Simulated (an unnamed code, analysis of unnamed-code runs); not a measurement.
# MgO (Fm-3m):V_O (F centre), energy along the line between two charge states (+1/0), part 2 of 2

Aim: the energy curves of two charge states of V_O (F centre) in MgO (Fm-3m) along the line between their structures, and what follows for transitions and capture. Model: a cell of 216 host atoms with 1 O taken out, both states relaxed beforehand.

unnamed code; plane-wave PAW DFT, PBEsol; two charge states of a defect supercell on the line between their minima, with what follows for optical transitions and capture.

So far. Step 4 (The curves put together): ΔQ = 1.248 amu½ Å, ΔR = 0.268 Å, so the mode's mass is 21.6 amu. Step 7 (The coupling): The largest couplings of the defect level to single states of the window: c1 (+2.25 eV) 0.21, c7 (+4.24 eV) 0.095, c8 (+4.43 eV) 1.3e-4, c2 (+3.72 eV) 1.2e-4, c3 (+3.72 eV) 8.0e-5.

## Step 8: Masses of the carriers

Level of this step: plane-wave PAW DFT, PBEsol; levels beside the host's band edges, for effective masses (unnamed code).

A charged centre draws or repels the carrier, by a factor that depends on its mass.

File masses/input.yaml:

```yaml
crystal:
  lattice:
    - [0.0, 2.1072019, 2.1072019]
    - [2.1072019, 0.0, 2.1072019]
    - [2.1072019, 2.1072019, 0.0]
  atoms:
    - { symbol: Mg, position: [0.0, 0.0, 0.0] }
    - { symbol: O, position: [0.5, 0.5, 0.5] }
basis:
  ecutwfc: 420
  xc_grid: 2
hamiltonian:
  xc: pbesol
kpoints:
  mp_grid: { grid: [11, 11, 11] }
scf:
  occupations: { method: fixed }
  n_extra_bands: 6
  self_checks: high
output:
  eigenstates:
    kpoints:
      - [0.0, 0.0, 0.0]
      - [0.0, 0.01006115, 0.01006115]
      - [0.0, -0.01006115, -0.01006115]
      - [0.01006115, 0.0, 0.01006115]
      - [-0.01006115, 0.0, -0.01006115]
      - [0.01006115, 0.01006115, 0.0]
      - [-0.01006115, -0.01006115, 0.0]
      - [0.0, 0.0, 0.0]
      - [0.0, 0.01006115, 0.01006115]
      - [0.0, -0.01006115, -0.01006115]
      - [0.01006115, 0.0, 0.01006115]
      - [-0.01006115, 0.0, -0.01006115]
      - [0.01006115, 0.01006115, 0.0]
      - [-0.01006115, -0.01006115, 0.0]
checkpoint:
  read: "../edges.run"
```

Run with:

```
$ dft run input.yaml --threads 12 --pin off --max-ram 56524MiB --backend cuda --events-out ev --progress --plain --runs-dir out
```

Numbers of over 12 decimals in the logs are rounded to 6 here.

The log of the run:

```text
[...]
Crystal: 2 atoms, lattice volume = 18.713 Å³
Basis set: ecut = 420 eV, 339 PW (Γ), exchange–correlation on 40×40×40 points (8 copies of the dense FFT grid, shifted against one another)
Bands: 14, of which v1, the nominal top of the filled ones, is band 8 counted from 1 (7 counted from 0)
[...]
k-points: 56 of 1331
[...]
SCF iter   1: F=—  HF=-2475.871349 eV  |F-HF|=—  |Δ(HF+E_count)|=         —  Δρ=2.39e-6  dr2=2.75e-10  ethr=5.53e-12  ⟨swp⟩=3.0  Hψ=3276  notcnv=0
[...]
SCF iter   2: F=-2475.871349 eV  HF=-2475.871349 eV  |F-HF|=9.46e-11  |Δ(HF+E_count)|=  2.71e-10  Δρ=1.16e-6  dr2=6.89e-11  ethr=1.72e-12  ⟨swp⟩=2.0  Hψ=1405  notcnv=0
SCF 1 converged in 2 iterations: F = -2475.871349 eV  dr2 = 6.89e-11
[...]
SCF converged after 2 iterations
Free energy (F): -2475.871349 eV
[...]
Fermi energy:    7.992901 eV
[...]
--- Band table (eV; the first three rows and the last of 56) ---
[...]
```

Run time: 2.3 s. Hardware: 1 × NVIDIA GB200 with 12 threads of Arm Neoverse V2, shared host; peak memory 1.1 GiB.

Second differences of the edge levels at 0.03 Å⁻¹, averaged as inverse masses over directions and degenerate bands, give 0.34 mₑ for electrons and 0.84 mₑ for holes (no spin–orbit coupling). They enter the Sommerfeld factor and the thermal velocity alone.

## Step 9: Capture of an electron, charge +1 to 0

The curves, the energy released (gap less level) and the coupling give the rate of capture by emission of many phonons. The lines are broadened by 0.8 of the final state's quantum from a parabola through all points (the command fits its own curves, starred points included); the degeneracy counts equivalent final structures from the two point groups.

File cc1.electron.yaml:

```yaml
curves:
  runs:
    initial: [cc1.qp1_M1.lm1.run, cc1.qp1_M1.lm0.5.run, cc1.qp1_M1.l0.run, cc1.qp1_M1.l0.25.run, cc1.qp1_M1.l0.5.run, cc1.qp1_M1.l0.75.run, cc1.qp1_M1.l1.run, cc1.qp1_M1.l1.5.run, cc1.qp1_M1.l2.run]
    final: [cc1.q0.lm1.run, cc1.q0.lm0.5.run, cc1.q0.l0.run, cc1.q0.l0.25.run, cc1.q0.l0.5.run, cc1.q0.l0.75.run, cc1.q0.l1.run, cc1.q0.l1.5.run, cc1.q0.l2.run]
energy_released: "2.041 eV"
coupling: 0.208
coupling_at: final
degeneracy: 1
carrier:
  effective_mass: 0.341
  charge_ratio: -1
  epsilon: 10.37
temperatures: [100, 150, 250, 300, 350, 500]
broadening: "43.4 meV"
```

Run with:

```
$ dft capture-carriers cc1.electron.yaml
```

The log of the run:

```text
initial          Q = 1.2569 u^1/2 Å, phonon energy 0.06039 eV, fitted to 0.00221 eV r.m.s.
final            Q = 0.0508 u^1/2 Å, phonon energy 0.05434 eV, fitted to 0.04293 eV r.m.s.
crossing         Q = 3.5717 u^1/2 Å, 2.3377 eV over the initial minimum, past the computed points
off the line     0.0038 u^1/2 Å at the most
volume           2021.03 Å^3
   T (K)   rate (1/s)   Sommerfeld   C (cm^3/s)     σ (cm^2)
   100.0     3.2021e3     1.5865e1   1.0267e-16   8.8914e-24
   150.0     3.7488e3     1.2956e1   9.8160e-17   6.9408e-24
   250.0     9.9383e3     1.0044e1   2.0174e-16   1.1049e-23
   300.0     2.0144e4     9.1744e0   3.7351e-16   1.8675e-23
   350.0     4.3460e4     8.5001e0   7.4659e-16   3.4560e-23
   500.0     4.5677e5     7.1317e0   6.5836e-15   2.5497e-22
note: cc1.qp1_M1.l1.run: stability_check_not_made
note: cc1.q0.l0.run: the other state has another charge; in a polar crystal, type polar_host for the relaxation beyond the cell
```

It took 1.2 s on 12 threads.

The same call with one choice changed, at 300 K:

```csv
change,C (cm³/s),ratio to the first
none,3.74e-16,1
"2.641 eV released, off the level's value on purpose (wrong on purpose)",1.86e-25,5.0e-10
a broadening of 1.2 phonon quanta,1.04e-15,2.8
a broadening of 0.1 phonon quanta (wrong on purpose),1.91e-16,0.51
```

The fitted parabolas miss points or take in starred ones, and a rate that needs many phonons depends steeply on them.

## Step 10: Capture of a hole, charge 0 to +1

The curves, the energy released (the level) and the coupling give the rate of capture by emission of many phonons. The lines are broadened by 0.8 of the final state's quantum from a parabola through all points (the command fits its own curves, starred points included); the degeneracy counts equivalent final structures from the two point groups.

File cc1.hole.yaml:

```yaml
curves:
  runs:
    initial: [cc1.q0.lm1.run, cc1.q0.lm0.5.run, cc1.q0.l0.run, cc1.q0.l0.25.run, cc1.q0.l0.5.run, cc1.q0.l0.75.run, cc1.q0.l1.run, cc1.q0.l1.5.run, cc1.q0.l2.run]
    final: [cc1.qp1_M1.lm1.run, cc1.qp1_M1.lm0.5.run, cc1.qp1_M1.l0.run, cc1.qp1_M1.l0.25.run, cc1.qp1_M1.l0.5.run, cc1.qp1_M1.l0.75.run, cc1.qp1_M1.l1.run, cc1.qp1_M1.l1.5.run, cc1.qp1_M1.l2.run]
energy_released: "2.576 eV"
coupling: 1.34e-05
coupling_at: initial
degeneracy: 1
carrier:
  effective_mass: 0.839
  charge_ratio: 0
  epsilon: 10.37
temperatures: [100, 200, 250, 300, 500, 600]
broadening: "48.5 meV"
```

Run with:

```
$ dft capture-carriers cc1.hole.yaml
```

The log of the run:

```text
initial          Q = 1.1971 u^1/2 Å, phonon energy 0.05434 eV, fitted to 0.04293 eV r.m.s.
final            Q = -0.0091 u^1/2 Å, phonon energy 0.06039 eV, fitted to 0.00221 eV r.m.s.
[...]
off the line     0.0038 u^1/2 Å at the most
volume           2021.03 Å^3
   T (K)   rate (1/s)   Sommerfeld   C (cm^3/s)     σ (cm^2)
   100.0    5.0506e-4     1.0000e0   1.0207e-24   1.3866e-31
   200.0    1.3499e-3     1.0000e0   2.7282e-24   2.6205e-31
   250.0    3.3479e-3     1.0000e0   6.7662e-24   5.8130e-31
   300.0    9.2880e-3     1.0000e0   1.8771e-23   1.4722e-30
   500.0    4.8105e-1     1.0000e0   9.7222e-22   5.9061e-29
   600.0     2.4298e0     1.0000e0   4.9108e-21   2.7233e-28
note: cc1.qp1_M1.l1.run: stability_check_not_made
note: cc1.qp1_M1.l1.run: the other state has another charge; in a polar crystal, type polar_host for the relaxation beyond the cell
```

It took 1.2 s on 12 threads.

The fitted parabolas miss points or take in starred ones, and a rate that needs many phonons depends steeply on them.

## Step 11: What came out

```json
{
 "level (plus 1/0) above the valence top": "2.58 eV",
 "ΔQ": "1.25 amu½ Å",
 "relaxation energy of charge plus 1": "0.69 eV",
 "relaxation energy of charge 0": "0.61 eV",
 "effective phonon of charge 0": "54 meV",
 "Huang–Rhys factor of charge 0": "11.2",
 "vertical level, plus 1 to 0": "3.49 eV above the valence top",
 "vertical level, 0 to plus 1": "1.56 eV above the valence top",
 "coupling to the filled band states v2 v3 v4": "1.3e-5 eV amu⁻½ Å⁻¹",
 "coupling to the empty band states c1": "0.21 eV amu⁻½ Å⁻¹"
}
```

A change of charge +1/0 moves the atoms by ΔQ = 1.25 amu½ Å and the cell's lattice takes up 0.69 eV (charge +1) and 0.61 eV (charge 0). From the lower to the upper state's minimum the largest moves are about 0.09 Å, by 6 Mg atoms, 2.1 Å from the defect's centre. One parabola misses the points of the lower curve by much, through anharmonicity or a point on another state, so phonon energy and S are rough. From the cell's curves alone, an electron falling from the conduction bottom emits at 1.44 eV, and lifting it back takes 2.73 eV. For +1 to 0, the corrected one-particle levels (2.90 and 4.19 eV) miss the vertical level from total energies (3.49 eV) by up to 0.70 eV; PBEsol's curvature in the occupation and the error of the finite-size corrections both go into that miss. For 0 to +1, the corrected one-particle levels (2.51 and 0.79 eV) miss the vertical level from total energies (1.56 eV) by up to 0.94 eV; PBEsol's curvature in the occupation and the error of the finite-size corrections both go into that miss. With the corrections the emission is 1.12 eV, not 1.44: the difference comes from what the ions beyond the cell would take up later and the corrections and alignments at the two structures. The electron coefficient changes by a factor of 2.8 with a broadening of 1.2 phonon quanta. The command's parabolas miss the computed points by half a phonon quantum or more, or take in starred points, so crossing and rate of the electron are rough. Capture of an electron releases 2.04 eV, and the run prints C = 3.7e-16 cm³/s at 300 K. It leaves out the ions beyond the cell, which in this polar host take up energy too and can raise a small rate by many orders of magnitude, so no verdict rests on it. Along this line the defect level barely couples to the filled band states taken, so the printed hole coefficient (1.9e-23 cm³/s at 300 K) isn't taken as a result: other states of the band, or modes off this line, can couple more. One coordinate stands for all modes. Where the curves cross high up or not at all, a rate falls steeply with the energy released, so the functional's gap error can move it by orders of magnitude. Ions beyond the cell can't answer the change of charge, so relaxation energies and S on the line, which come from uncorrected cell energies, are too small in ionic hosts, in small cells by a factor that can pass two. The runs told in this session's steps took 1.8 min of wall time together, on 12 threads and a GPU. Limits: PBEsol makes the gap too small and tends to spread out bound carriers.

[Logs are printed without paths, hosts, clocks, repeated set-up lines and the standing remarks that a program may print on its own settings, such as how far it seeks lower states.]

[Hosts, paths, dates, database ids (printed as entryN), source tags and the programs' standing remarks are cut or masked in the printed files.]

[For some hosts the program warned that the k-mesh of the response run may be too coarse for force constants and the static dielectric constant; such warnings are not shown here.]
